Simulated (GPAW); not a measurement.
# Fall of the electronic dielectric constant of anatase TiO₂ along c under a scissors shift, from one effective oscillator

The LDA makes the gap of anatase too small, and the cheap repair is a scissors correction: all empty bands are moved up by the same energy Δ. Before I use refractive indices from such a calculation, I want to know by hand how far the shift should pull down the electronic dielectric constant for a field along z, the tetragonal axis. The ions are held still throughout, so this is the constant that sets the refractive index below the gap, not the much larger one of a capacitor.

## What the shift does to each transition

I start from the independent-particle sum in the length form, in Gaussian units and with both spins counted:

ε(0) − 1 = [16πe²/(Nₖ V)] Σ |⟨c|z|v⟩|² / (E_c − E_v)

The sum runs over the Nₖ k-points, the filled bands v and the empty bands c; V is the cell volume. Only vertical transitions enter, so the indirect gap of anatase plays no direct part.

A scissors operator changes the energies of the empty bands but not the orbitals. The matrix elements of z therefore stay as they are, and only the denominators grow, from E_cv = E_c − E_v to E_cv + Δ. The absorption spectrum ε₂ moves up rigidly with its height kept, and each transition's share of ε(0) − 1 is multiplied by

E_cv / (E_cv + Δ)

I must not put the shifted energies into the momentum form with the old momentum matrix elements. That form has the cube of the energy in the denominator, because p_cv = i m ω_cv z_cv for the unshifted bands. The scissors operator does not commute with z, so after the shift the velocity is no longer p/m.

## One oscillator for the whole spectrum

To avoid the sum, I replace all transitions by one at energy E₀:

ε(E) − 1 = [ε(0) − 1] E₀² / (E₀² − E²)

Two values of ε₁ below the edge then fix E₀. I take the second at about half the direct gap, where the dispersion is clear and the broadening of the spectrum does little harm.

The sign of the error can be settled now. Let u = 1/E_cv, and let ⟨…⟩ be the average weighted by each transition's share of ε(0) − 1. The exact factor is ⟨1/(1 + Δu)⟩. The dispersion at low photon energy gives instead

1/E₀² = ⟨u²⟩ ≥ ⟨u⟩²

so 1/E₀ is at least ⟨u⟩, and E₀ leans low. Since 1/(1 + Δu) is a convex function of u, its average is at least its value at ⟨u⟩, which in turn is at least its value at 1/E₀. A finite photon energy pushes E₀ lower still. For any spectrum with some width, my estimate must therefore fall too far.

| quantity | symbol | value | unit | origin |
| --- | --- | --- | --- | --- |
| origin of the cell | cell | measured (diffraction) | – | structure |
| k-point mesh of the calculation | k | 12×12×12 | – | setting of the run |
| Lorentzian broadening of the spectrum | η | 0.1 | eV | setting of the run |
| least direct gap on the mesh | E_g^dir | 2.365 | eV | computed [1] |
| scissors shift | Δ | 1 | eV | chosen condition |
| static ε₁, unshifted, without local fields | ε(0) | 6.0561 | – | computed [2] |
| photon energy below the edge | E_b | 1.189 | eV | chosen condition |
| ε₁ there, unshifted | ε(E_b) | 6.3585 | – | computed [2] |
| static ε₁, unshifted, with local fields (RPA) | ε_LF(0) | 5.759 | – | computed [2] |

[1] Computed: GPAW 26.7.0, DFT, LDA, plane-wave PAW (GPAW data sets), scalar-relativistic, bands on a dense mesh at fixed density.

[2] Computed: GPAW 26.7.0, DFT, LDA, plane-wave PAW (GPAW data sets), scalar-relativistic, linear-response TDDFT, optical limit.

## The numbers

The ratio of the susceptibilities at zero and at E_b is

q = [ε(0) − 1] / [ε(E_b) − 1] = (6.0561 − 1)/(6.3585 − 1) = 0.94357

The oscillator formula gives q = 1 − E_b²/E₀², hence

E₀ = E_b/√(1 − q) = 1.189 eV/√(1 − 0.94357) = 5.01 eV

This is about twice the direct gap, as it should be when much of the strength lies well above the edge. The factor for the shift is

f = E₀/(E₀ + Δ) = 5.01 eV/(5.01 eV + 1.000 eV) = 0.8336

and without local fields the shifted constant becomes

ε_Δ(0) = 1 + [ε(0) − 1] f = 1 + (6.0561 − 1) × 0.8336 = 5.215

As a check, I put all the strength at the least direct gap, where the shift hurts most:

ε_min = 1 + [ε(0) − 1] E_g^dir/(E_g^dir + Δ) = 1 + (6.0561 − 1) × 2.365/3.365 = 4.554

The estimate lies above this floor, as it must once E₀ exceeds the direct gap, so this tests only the arithmetic. The forbidden shortcut with fixed momentum elements would scale the susceptibility by f³ and give about 3.9, below the floor, which shows how badly it fails.

Local fields, the response to the uneven charge within the cell, lower the unshifted constant only slightly. I assume that their correction shrinks by the same factor as the rest:

ε_Δ,LF(0) = 1 + [ε_LF(0) − 1] f = 1 + (5.759 − 1) × 0.8336 = 4.967

The refractive index is the square root of this constant, so its relative fall is

−δn/n = 1 − √(4.967/5.759) = 7.1 %

## Against the full sum

The references are computed values too: the same LDA bands, shifted by the same Δ, with the response summed over all transitions.

| quantity | by hand | reference | unit | hand value less reference |
| --- | --- | --- | --- | --- |
| without local fields, against the sum over states with shifted bands | 5.215 | 5.304 (a) | – | −0.089 (−1.7 %) |
| with local fields, against the RPA calculation with shifted bands | 4.967 | 5.061 (a) | – | −0.094 (−1.9 %) |

(a) Full calculation, as in [2].

The misses of about 2 % flatter the estimate, because most of ε does not change at all. What I asked for is the fall. With local fields I get about 0.79, and the full calculation gives about 0.70, so my fall is too large by about 13 %. The fall in the index is overstated in roughly the same proportion.

The cause is the single oscillator. Without local fields, the replacement of the spectrum by one energy is the only approximation that matters between my number and the reference, and the miss has the sign derived above. Its size can be read as an error in energy: the derivative of f with respect to E₀ is Δ/(E₀ + Δ)², which makes ε_Δ(0) rise by about 0.14 per eV. An effective energy some 0.6 or 0.7 eV higher would close the gap. The assumption about the local fields plays a small part: even with the factor of the full sum, (5.304 − 1)/(6.0561 − 1), the constant with local fields would come out about 0.01 too low.

So for a shift of 1 eV the constant along c falls by about 0.7 in the full calculation and by about 0.8 in the one-oscillator estimate. That is close enough to catch a shift put into the momentum form with the old matrix elements. The estimate would serve less well for a spectrum split into widely separated parts, where one energy cannot stand for all transitions.

## What I would calculate next

The 1 eV is a chosen shift, and agreement with the full sum says nothing about whether it suits anatase. The next step is a GW calculation of the band energies, followed by the Bethe–Salpeter equation for the spectrum. If GW opens the gap by more than 1 eV, the constant falls further, by roughly 0.06 for each extra 0.1 eV; if by less, it falls less. The electron–hole attraction in the Bethe–Salpeter equation acts the other way: it moves strength to lower energies and raises the constant again.

Wall times in the study that this comes from, which may hold more runs than are used here (GPAW, LDA, TiO2, 6 atoms, cutoff 450 eV), all on 1 thread of Arm Neoverse V2, shared host:

| run | k-mesh | local-field cutoff | runs | wall time |
| --- | --- | --- | --- | --- |
| SCF | 8×8×8 | – | 1 | 82 s |
| states at fixed density | 12×12×12 | – | 1 | 5.2 min |
| dielectric function | 12×12×12 | 60 eV | 2 | 75 to 76 s each |

Each time is that of one step. Some steps read the files of earlier runs, which need not all be listed here.

[Starting structures of one or more of these runs were taken from the Crystallography Open Database.]
